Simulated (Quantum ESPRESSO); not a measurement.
## Magnetic state of MnPt from several starts

Aim: find out which collinear order of MnPt costs least.

Calculated with Quantum ESPRESSO 7.5; PBE; plane waves with GBRV 1.5 PBE potentials, no spin-orbit coupling.

### 1. Starting point

The structure is tetragonal, space group P4/mmm (No. 123). The conventional cell has a = 2.830 Å, b = 2.830 Å, c = 3.660 Å, α = 90.00°, β = 90.00°, γ = 90.00°. Nearest to Mn lie 8 Pt at 2.71 Å and 4 Mn at 2.83 Å. Nearest to Pt lie 8 Mn at 2.71 Å and 4 Pt at 2.83 Å. Farther neighbours are not listed.

The cell comes from the Crystallography Open Database.

### 2. Start 1: ferro +

The signs are those of the starting moments on the seeded atoms, the atoms that are given a moment.

File pw.in:

```
&CONTROL
  calculation = 'scf'
  prefix = 'pwscf'
  outdir = './tmp'
  pseudo_dir = './pseudo'
  disk_io = 'nowf'
/
&SYSTEM
  ibrav = 0
  celldm(1) = 8
  nat = 2
  ntyp = 2
  ecutwfc = 40
  ecutrho = 280
  nbnd = 24
  occupations = 'smearing'
  smearing = 'fd'
  degauss = 0.00367493
  nspin = 2
  starting_magnetization(1) = 0.2333
  starting_magnetization(2) = 0
/
&ELECTRONS
  conv_thr = 4d-09
  electron_maxstep = 150
  mixing_beta = 0.3
/
ATOMIC_SPECIES
Mn     54.9380 mn_pbe_v1.5.uspp.F.UPF
Pt    195.0840 pt_pbe_v1.4.uspp.F.UPF
CELL_PARAMETERS alat
   0.6684906165864    0.0000000000000    0.0000000000000
   0.0000000000000    0.6684906165864    0.0000000000000
   0.0000000000000    0.0000000000000    0.8645497020163
ATOMIC_POSITIONS crystal
Mn      0.0000000000    0.0000000000    0.0000000000
Pt      0.5000000000    0.5000000000    0.5000000000
K_POINTS automatic
12 12 12 0 0 0
```

On the command line:

```bash
OMP_NUM_THREADS=1 mpirun -n 4 pw.x -nk 4 -in pw.in > pw.out
```

The program printed:

```text
Program PWSCF v.7.5 starts

     Message from routine setup:
     using ibrav=0 with symmetry is DISCOURAGED, use correct ibrav instead

     K-points division:     npool     =       4
     Subspace diagonalization in iterative solution of the eigenvalue problem:

     G-vector sticks info
     --------------------
     sticks:   dense  smooth     PW     G-vecs:    dense   smooth      PW
     Sum         641     357    121                15733     6759    1257

     Using Slab Decomposition

     bravais-lattice index     =            0
     lattice parameter (alat)  =       8.0000  a.u.
     unit-cell volume          =     197.8111 (a.u.)^3
     number of atoms/cell      =            2
     number of atomic types    =            2
     number of electrons       =        31.00
     number of Kohn-Sham states=           24
     kinetic-energy cutoff     =      40.0000  Ry
     charge density cutoff     =     280.0000  Ry
     scf convergence threshold =      4.0E-09
     mixing beta               =       0.3000
     number of iterations used =            8  plain     mixing
     Exchange-correlation=  SLA  PW   PBX  PBC
                           (   1   4   3   4   0   0   0)

     celldm(1)=   8.000000  celldm(2)=   0.000000  celldm(3)=   0.000000
     celldm(4)=   0.000000  celldm(5)=   0.000000  celldm(6)=   0.000000

     crystal axes: (cart. coord. in units of alat)
               a(1) = (   0.668491   0.000000   0.000000 )
               a(2) = (   0.000000   0.668491   0.000000 )
               a(3) = (   0.000000   0.000000   0.864550 )

     reciprocal axes: (cart. coord. in units 2 pi/alat)
               b(1) = (  1.495907  0.000000  0.000000 )
               b(2) = (  0.000000  1.495907  0.000000 )
               b(3) = (  0.000000  0.000000  1.156671 )

     PseudoPot. # 1 for Mn read from file:
     mn_pbe_v1.5.uspp.F.UPF
     Pseudo is Ultrasoft + core correction, Zval = 15.0
     Generated by new atomic code, or converted to UPF format
     Using radial grid of  859 points,  6 beta functions with:
                l(1) =   0
                l(2) =   0
                l(3) =   1
                l(4) =   1
                l(5) =   2
                l(6) =   2
     Q(r) pseudized with  8 coefficients,  rinner =    0.950   0.950   0.950
                                                       0.950   0.950

     PseudoPot. # 2 for Pt read from file:
     pt_pbe_v1.4.uspp.F.UPF
     Pseudo is Ultrasoft + core correction, Zval = 16.0
     Generated by new atomic code, or converted to UPF format
     Using radial grid of  985 points,  6 beta functions with:
                l(1) =   0
                l(2) =   0
                l(3) =   1
                l(4) =   1
                l(5) =   2
                l(6) =   2
     Q(r) pseudized with  8 coefficients,  rinner =    1.300   1.300   1.300
                                                       1.300   1.300

     atomic species   valence    mass     pseudopotential
     Mn               15.00    54.93800     Mn( 1.00)
     Pt               16.00   195.08400     Pt( 1.00)

     Starting magnetic structure
     atomic species   magnetization
     Mn              0.233
     Pt              0.000

     16 Sym. Ops., with inversion, found

   Cartesian axes

     site n.     atom                  positions (alat units)
         1        Mn     tau(   1) = (   0.0000000   0.0000000   0.0000000  )
         2        Pt     tau(   2) = (   0.3342453   0.3342453   0.4322749  )

     number of k points=   196  Fermi-Dirac smearing, width (Ry)=  0.0037

     Number of k-points >= 100: set verbosity='high' to print them.

     Dense  grid:    15733 G-vectors     FFT dimensions: (  30,  30,  40)

     Smooth grid:     6759 G-vectors     FFT dimensions: (  24,  24,  27)

     Check: negative core charge=   -0.000034
     Generating pointlists ...
     new r_m :   0.2642 (alat units)  2.1138 (a.u.) for type    1
     new r_m :   0.2642 (alat units)  2.1138 (a.u.) for type    2

     Initial potential from superposition of free atoms

     starting charge      29.9999, renormalised to      31.0000

     negative rho (up, down):  9.274E-02 9.291E-02
     Starting wfcs are   25 randomized atomic wfcs

     Self-consistent Calculation

     iteration #  1     ecut=    40.00 Ry     beta= 0.30
     Davidson diagonalization with overlap
     ethr =  1.00E-02,  avg # of iterations =  4.3

     negative rho (up, down):  8.786E-02 8.789E-02

     total energy              =    -421.59683623 Ry
     estimated scf accuracy    <       2.35168501 Ry

     total magnetization       =     2.44 Bohr mag/cell
     absolute magnetization    =     2.66 Bohr mag/cell

     iteration #  2     ecut=    40.00 Ry     beta= 0.30
     Davidson diagonalization with overlap
     ethr =  7.59E-03,  avg # of iterations =  2.0

     negative rho (up, down):  8.787E-02 8.745E-02

     total energy              =    -421.71140335 Ry
     estimated scf accuracy    <       0.93795305 Ry

     total magnetization       =     3.32 Bohr mag/cell
     absolute magnetization    =     3.35 Bohr mag/cell

     iteration #  3     ecut=    40.00 Ry     beta= 0.30
     Davidson diagonalization with overlap
     ethr =  3.03E-03,  avg # of iterations =  1.8

     negative rho (up, down):  8.686E-02 8.608E-02

     total energy              =    -421.81947971 Ry
     estimated scf accuracy    <       1.12282149 Ry

     total magnetization       =     2.87 Bohr mag/cell
     absolute magnetization    =     2.98 Bohr mag/cell

     [... further iterations left out ...]

     iteration # 10     ecut=    40.00 Ry     beta= 0.30
     Davidson diagonalization with overlap
     ethr =  1.21E-07,  avg # of iterations =  1.0

     negative rho (up, down):  8.726E-02 8.350E-02

     total energy              =    -421.95146836 Ry
     estimated scf accuracy    <       0.00001173 Ry

     total magnetization       =     4.24 Bohr mag/cell
     absolute magnetization    =     4.33 Bohr mag/cell

     iteration # 11     ecut=    40.00 Ry     beta= 0.30
     Davidson diagonalization with overlap
     ethr =  3.78E-08,  avg # of iterations =  1.1

     negative rho (up, down):  8.728E-02 8.349E-02

     total energy              =    -421.95146998 Ry
     estimated scf accuracy    <       0.00000075 Ry

     total magnetization       =     4.24 Bohr mag/cell
     absolute magnetization    =     4.33 Bohr mag/cell

     iteration # 12     ecut=    40.00 Ry     beta= 0.30
     Davidson diagonalization with overlap
     ethr =  2.42E-09,  avg # of iterations =  2.2

     negative rho (up, down):  8.727E-02 8.349E-02

     total energy              =    -421.95147046 Ry
     estimated scf accuracy    <       0.00000007 Ry

     total magnetization       =     4.24 Bohr mag/cell
     absolute magnetization    =     4.34 Bohr mag/cell

     iteration # 13     ecut=    40.00 Ry     beta= 0.30
     Davidson diagonalization with overlap
     ethr =  2.18E-10,  avg # of iterations =  2.5

     negative rho (up, down):  8.727E-02 8.349E-02

     Magnetic moment per site  (integrated on atomic sphere of radius R)
     atom   1 (R=0.264)  charge= 13.6084  magn=  3.7661
     atom   2 (R=0.264)  charge= 13.8955  magn=  0.3885

     End of self-consistent calculation

     Number of k-points >= 100: set verbosity='high' to print the bands.

     the Fermi energy is    18.9554 ev

!    total energy              =    -421.95147052 Ry
     estimated scf accuracy    <          3.9E-09 Ry
     smearing contrib. (-TS)   =      -0.00075462 Ry
     internal energy E=F+TS    =    -421.95071590 Ry

     The total energy is F=E-TS. E is the sum of the following terms:
     one-electron contribution =    -119.07768643 Ry
     hartree contribution      =      81.01061218 Ry
     xc contribution           =     -83.64417233 Ry
     ewald contribution        =    -300.23946933 Ry

     total magnetization       =     4.24 Bohr mag/cell
     absolute magnetization    =     4.34 Bohr mag/cell

     convergence has been achieved in  13 iterations

=------------------------------------------------------------------------------=
   JOB DONE.
=------------------------------------------------------------------------------=
```

Elapsed: 38 s, on 4 MPI ranks of Intel Xeon Platinum 8259CL at 2.50GHz (Skylake/Cascade Lake), shared host; peak memory 0.41 GiB; 2.5 min of CPU time.

Spin moment in the atom's sphere by atom:

| atom | spin moment in the atom's sphere (μB) |
| --- | --- |
| Mn1 | 3.77 |
| Pt2 | 0.39 |

Numbers from this step:

| Quantity | Value |
| --- | --- |
| smearing term TS | 0.01027 eV |
| magnetization | 4.237 μB |
| absolute magnetization | 4.336 μB |
| final state | ferromagnetic |

Spin density in the ac plane at fractional y = 0.000, with atoms of Mn within 0.2 Å of it.

Values in e/Å³, 18 rows by 15 columns, each cell a mean:
```
5.7 4.8 2.7 1.1 0.4 0.2 0.1 0.0 0.0 0.1 0.2 0.4 1.1 2.7 4.8
3.6 2.6 1.3 0.6 0.3 0.1 0.1 0.0 0.0 0.1 0.1 0.3 0.6 1.3 2.6
1.3 1.0 0.6 0.3 0.1 0.1 0.0 0.0 0.0 0.0 0.1 0.1 0.3 0.6 1.0
0.4 0.4 0.2 0.1 0.1 0.0 0.0 0.0 0.0 0.0 0.0 0.1 0.1 0.2 0.4
0.2 0.1 0.1 0.1 0.0 0.0 0.0 0.0 0.0 0.0 0.0 0.0 0.1 0.1 0.1
0.1 0.1 0.0 0.0 0.0 0.0 0.0 0.0 0.0 0.0 0.0 0.0 0.0 0.0 0.1
0.0 0.0 0.0 0.0 0.0 0.0 0.0 0.0 0.0 0.0 0.0 0.0 0.0 0.0 0.0
0.0 0.0 0.0 0.0 0.0 0.0 0.0 0.0 0.0 0.0 0.0 0.0 0.0 0.0 0.0
0.0 0.0 0.0 0.0 0.0 0.0 0.0 0.0 0.0 0.0 0.0 0.0 0.0 0.0 0.0
0.0 0.0 0.0 0.0 0.0 0.0 0.0 0.0 0.0 0.0 0.0 0.0 0.0 0.0 0.0
0.0 0.0 0.0 0.0 0.0 0.0 0.0 0.0 0.0 0.0 0.0 0.0 0.0 0.0 0.0
0.1 0.0 0.0 0.0 0.0 0.0 0.0 0.0 0.0 0.0 0.0 0.0 0.0 0.0 0.0
0.1 0.1 0.1 0.1 0.0 0.0 0.0 0.0 0.0 0.0 0.0 0.0 0.1 0.1 0.1
0.4 0.3 0.2 0.1 0.1 0.0 0.0 0.0 0.0 0.0 0.0 0.1 0.1 0.2 0.3
1.2 0.9 0.5 0.3 0.1 0.1 0.0 0.0 0.0 0.0 0.1 0.1 0.3 0.5 0.9
3.3 2.5 1.3 0.6 0.3 0.1 0.1 0.0 0.0 0.1 0.1 0.3 0.6 1.3 2.5
5.5 4.6 2.6 1.0 0.4 0.2 0.1 0.0 0.0 0.1 0.2 0.4 1.0 2.6 4.6
5.8 5.8 3.7 1.4 0.5 0.2 0.1 0.1 0.1 0.1 0.2 0.5 1.4 3.7 5.8
```
Columns run along a (2.8 Å), rows up along c (3.7 Å). Atoms in or near the plane, at fractional coordinates: Mn at (0.00, 0.00).

Valence density in the ac plane at fractional y = 0.000, with atoms of Mn within 0.2 Å of it. It is the smooth field of the valence electrons, not physical close to the nuclei.

Ten steps, logarithmic in the rise over the least value, from '0' (0 e/Å³) to '9' (20 e/Å³):
```
999631000013699
997531000013579
765321000012356
443211000011234
221110000001112
000000011000000
000001111110000
000001111110000
000001111110000
000001111110000
000001111110000
000001111110000
000001111110000
000000011000000
221110000001112
443211000011234
765321000012356
997531000013579
999631000013699
799641000014699
```
Columns run along a (2.8 Å), rows up along c (3.7 Å). Atoms in or near the plane, at fractional coordinates: Mn at (0.00, 0.00).

### 3. Run 2 (antiferro q=(1/2,1/2,0) +−)

This order needs a doubled cell of 4 atoms. The wavevector q is in fractions of the reciprocal vectors of the crystal's primitive cell, as the cells of these inputs are built from it; moments change sign between cells as cos(2π q·R).

File pw.in:

```
&CONTROL
  calculation = 'scf'
  prefix = 'pwscf'
  outdir = './tmp'
  pseudo_dir = './pseudo'
  disk_io = 'nowf'
/
&SYSTEM
  ibrav = 0
  celldm(1) = 8
  nat = 4
  ntyp = 3
  ecutwfc = 40
  ecutrho = 280
  nbnd = 41
  occupations = 'smearing'
  smearing = 'fd'
  degauss = 0.00367493
  nspin = 2
  starting_magnetization(1) = 0.2333
  starting_magnetization(2) = -0.2333
  starting_magnetization(3) = 0
/
&ELECTRONS
  conv_thr = 8d-09
  electron_maxstep = 150
  mixing_beta = 0.3
/
ATOMIC_SPECIES
Mn1    54.9380 mn_pbe_v1.5.uspp.F.UPF
Mn2    54.9380 mn_pbe_v1.5.uspp.F.UPF
Pt    195.0840 pt_pbe_v1.4.uspp.F.UPF
CELL_PARAMETERS alat
   1.3369812331727    0.0000000000000    0.0000000000000
   0.6684906165864    0.6684906165864    0.0000000000000
   0.0000000000000    0.0000000000000    0.8645497020163
ATOMIC_POSITIONS crystal
Mn1     0.0000000000    0.0000000000    0.0000000000
Mn2     0.5000000000    0.0000000000    0.0000000000
Pt      0.0000000000    0.5000000000    0.5000000000
Pt      0.5000000000    0.5000000000    0.5000000000
K_POINTS automatic
6 12 12 0 0 0
```

The program printed:

```text
[banner, memory and clock lines left out]
Program PWSCF v.7.5 starts

     Message from routine setup:
     using ibrav=0 with symmetry is DISCOURAGED, use correct ibrav instead

     bravais-lattice index     =            0
     lattice parameter (alat)  =       8.0000  a.u.
     unit-cell volume          =     395.6221 (a.u.)^3
     number of atoms/cell      =            4
     number of atomic types    =            3
     number of electrons       =        62.00
     number of Kohn-Sham states=           41
     kinetic-energy cutoff     =      40.0000  Ry
     charge density cutoff     =     280.0000  Ry
     scf convergence threshold =      8.0E-09
     mixing beta               =       0.3000
     number of iterations used =            8  plain     mixing
     Exchange-correlation=  SLA  PW   PBX  PBC
                           (   1   4   3   4   0   0   0)

     celldm(1)=   8.000000  celldm(2)=   0.000000  celldm(3)=   0.000000
     celldm(4)=   0.000000  celldm(5)=   0.000000  celldm(6)=   0.000000

     crystal axes: (cart. coord. in units of alat)
               a(1) = (   1.336981   0.000000   0.000000 )
               a(2) = (   0.668491   0.668491   0.000000 )
               a(3) = (   0.000000   0.000000   0.864550 )

     reciprocal axes: (cart. coord. in units 2 pi/alat)
               b(1) = (  0.747954 -0.747954  0.000000 )
               b(2) = (  0.000000  1.495907  0.000000 )
               b(3) = (  0.000000  0.000000  1.156671 )

     PseudoPot. # 1 for Mn read from file:
     mn_pbe_v1.5.uspp.F.UPF
     Pseudo is Ultrasoft + core correction, Zval = 15.0

     PseudoPot. # 2 for Mn read from file:
     mn_pbe_v1.5.uspp.F.UPF
     Pseudo is Ultrasoft + core correction, Zval = 15.0

     PseudoPot. # 3 for Pt read from file:
     pt_pbe_v1.4.uspp.F.UPF
     Pseudo is Ultrasoft + core correction, Zval = 16.0

     atomic species   valence    mass     pseudopotential
     Mn1              15.00    54.93800     Mn( 1.00)
     Mn2              15.00    54.93800     Mn( 1.00)
     Pt               16.00   195.08400     Pt( 1.00)

     Starting magnetic structure
     atomic species   magnetization
     Mn1             0.233
     Mn2            -0.233
     Pt              0.000

     16 Sym. Ops., with inversion, found

   Cartesian axes

     site n.     atom                  positions (alat units)
         1        Mn1    tau(   1) = (   0.0000000   0.0000000   0.0000000  )
         2        Mn2    tau(   2) = (   0.6684906   0.0000000   0.0000000  )
         3        Pt     tau(   3) = (   0.3342453   0.3342453   0.4322749  )
         4        Pt     tau(   4) = (   1.0027359   0.3342453   0.4322749  )

     number of k points=   112  Fermi-Dirac smearing, width (Ry)=  0.0037

     Number of k-points >= 100: set verbosity='high' to print them.

     Dense  grid:    31333 G-vectors     FFT dimensions: (  60,  45,  40)

     Smooth grid:    13543 G-vectors     FFT dimensions: (  45,  32,  27)

     Check: negative core charge=   -0.000034
     Generating pointlists ...
     new r_m :   0.2642 (alat units)  2.1138 (a.u.) for type    1
     new r_m :   0.2642 (alat units)  2.1138 (a.u.) for type    2
     new r_m :   0.2642 (alat units)  2.1138 (a.u.) for type    3

     Initial potential from superposition of free atoms

     starting charge      59.9998, renormalised to      62.0000

     negative rho (up, down):  1.869E-01 1.869E-01
     Starting wfcs are   50 randomized atomic wfcs

     Self-consistent Calculation

     iteration #  1     ecut=    40.00 Ry     beta= 0.30
     Davidson diagonalization with overlap
     ethr =  1.00E-02,  avg # of iterations =  2.0

     negative rho (up, down):  1.774E-01 1.774E-01

     total energy              =    -843.41247720 Ry
     estimated scf accuracy    <       4.23194062 Ry

     total magnetization       =    -0.00 Bohr mag/cell
     absolute magnetization    =     5.77 Bohr mag/cell

     iteration #  2     ecut=    40.00 Ry     beta= 0.30
     Davidson diagonalization with overlap
     ethr =  6.83E-03,  avg # of iterations =  2.0

     negative rho (up, down):  1.763E-01 1.763E-01

     total energy              =    -843.67200482 Ry
     estimated scf accuracy    <       0.97683853 Ry

     total magnetization       =    -0.00 Bohr mag/cell
     absolute magnetization    =     7.02 Bohr mag/cell

     [... further iterations left out ...]

     iteration # 14     ecut=    40.00 Ry     beta= 0.30
     Davidson diagonalization with overlap
     ethr =  2.24E-10,  avg # of iterations =  1.4

     negative rho (up, down):  1.727E-01 1.727E-01

     total energy              =    -843.95345282 Ry
     estimated scf accuracy    <          9.8E-09 Ry

     total magnetization       =    -0.00 Bohr mag/cell
     absolute magnetization    =     7.90 Bohr mag/cell

     iteration # 15     ecut=    40.00 Ry     beta= 0.30
     Davidson diagonalization with overlap
     ethr =  1.58E-11,  avg # of iterations =  2.0

     negative rho (up, down):  1.727E-01 1.727E-01

     Magnetic moment per site  (integrated on atomic sphere of radius R)
     atom   1 (R=0.264)  charge= 13.5955  magn=  3.7198
     atom   2 (R=0.264)  charge= 13.5955  magn= -3.7198
     atom   3 (R=0.264)  charge= 13.8943  magn= -0.0000
     atom   4 (R=0.264)  charge= 13.8943  magn=  0.0000

     End of self-consistent calculation

     Number of k-points >= 100: set verbosity='high' to print the bands.

     the Fermi energy is    19.4218 ev

!    total energy              =    -843.95345283 Ry
     estimated scf accuracy    <          5.2E-10 Ry
     smearing contrib. (-TS)   =      -0.00030076 Ry
     internal energy E=F+TS    =    -843.95315208 Ry

     The total energy is F=E-TS. E is the sum of the following terms:
     one-electron contribution =    -237.83170601 Ry
     hartree contribution      =     161.55049667 Ry
     xc contribution           =    -167.19300409 Ry
     ewald contribution        =    -600.47893865 Ry

     total magnetization       =     0.00 Bohr mag/cell
     absolute magnetization    =     7.90 Bohr mag/cell

     convergence has been achieved in  15 iterations
```

Elapsed: 94 s, on 4 MPI ranks; peak memory 0.64 GiB; 6.2 min of CPU time.

Spin moment in the atom's sphere by atom:

| atom | spin moment in the atom's sphere (μB) |
| --- | --- |
| Mn1 | 3.72 |
| Mn2 | -3.72 |
| Pt3 | 0.00 |
| Pt4 | 0.00 |

Numbers from this step:

- smearing term TS: 0.004092 eV
- magnetization: 0 μB
- absolute magnetization: 7.898 μB
- final state: antiferromagnetic

Spin density in the bc plane at fractional x = 0.000, with atoms of Mn and Pt within 0.2 Å of it.

Ten even steps from '_' (0.0 e/Å³) to '@' (5.5 e/Å³), each cell a mean:
```
%%--..__________________::##
::..____________________..::
____________________________
____________________________
____________________________
____________________________
____________________________
____________________________
____________________________
..________________________..
**::____________________..++
@@++..__________________--@@
```
Columns run along b (4.0 Å), rows up along c (3.7 Å). Atoms in or near the plane, at fractional coordinates: Mn at (0.00, 0.00), Pt at (0.50, 0.50).

Valence density in the bc plane at fractional x = 0.000, with atoms of Mn and Pt within 0.2 Å of it. It is the smooth field of the valence electrons, not physical close to the nuclei.

Ten even steps from '_' (-4 e/Å³) to '@' (17 e/Å³), each cell a mean:
```
@@**::::::::::::::::::::++@@
==--::::::::::::::::::::::==
::::::::::::::::::::::::::::
::::::::::::------::::::::::
::::::::::==++====--::::::::
::::::::--++..__++--::::::::
::::::::--====--++--::::::::
::::::::::--====--::::::::::
::::::::::::::::::::::::::::
--::::::::::::::::::::::::--
%%++::::::::::::::::::::==##
%%%%--::::::::::::::::::**@@
```
Columns run along b (4.0 Å), rows up along c (3.7 Å). Atoms in or near the plane, at fractional coordinates: Mn at (0.00, 0.00), Pt at (0.50, 0.50).

(Continued in part 2 of 2.)

[Logs and program files are shortened in this print: banners, set-up blocks, solver, clock and traceback lines can be left out without a mark of their own.]

[Logs are printed without paths, hosts, clocks, repeated set-up lines and the standing remarks that a program may print on its own settings, such as how far it seeks lower states.]

[Hosts, paths, dates, database ids (printed as entryN), source tags and the programs' standing remarks are cut or masked in the printed files.]

[Where a cell is said to come from a database of computed structures, the database is the Materials Project.]
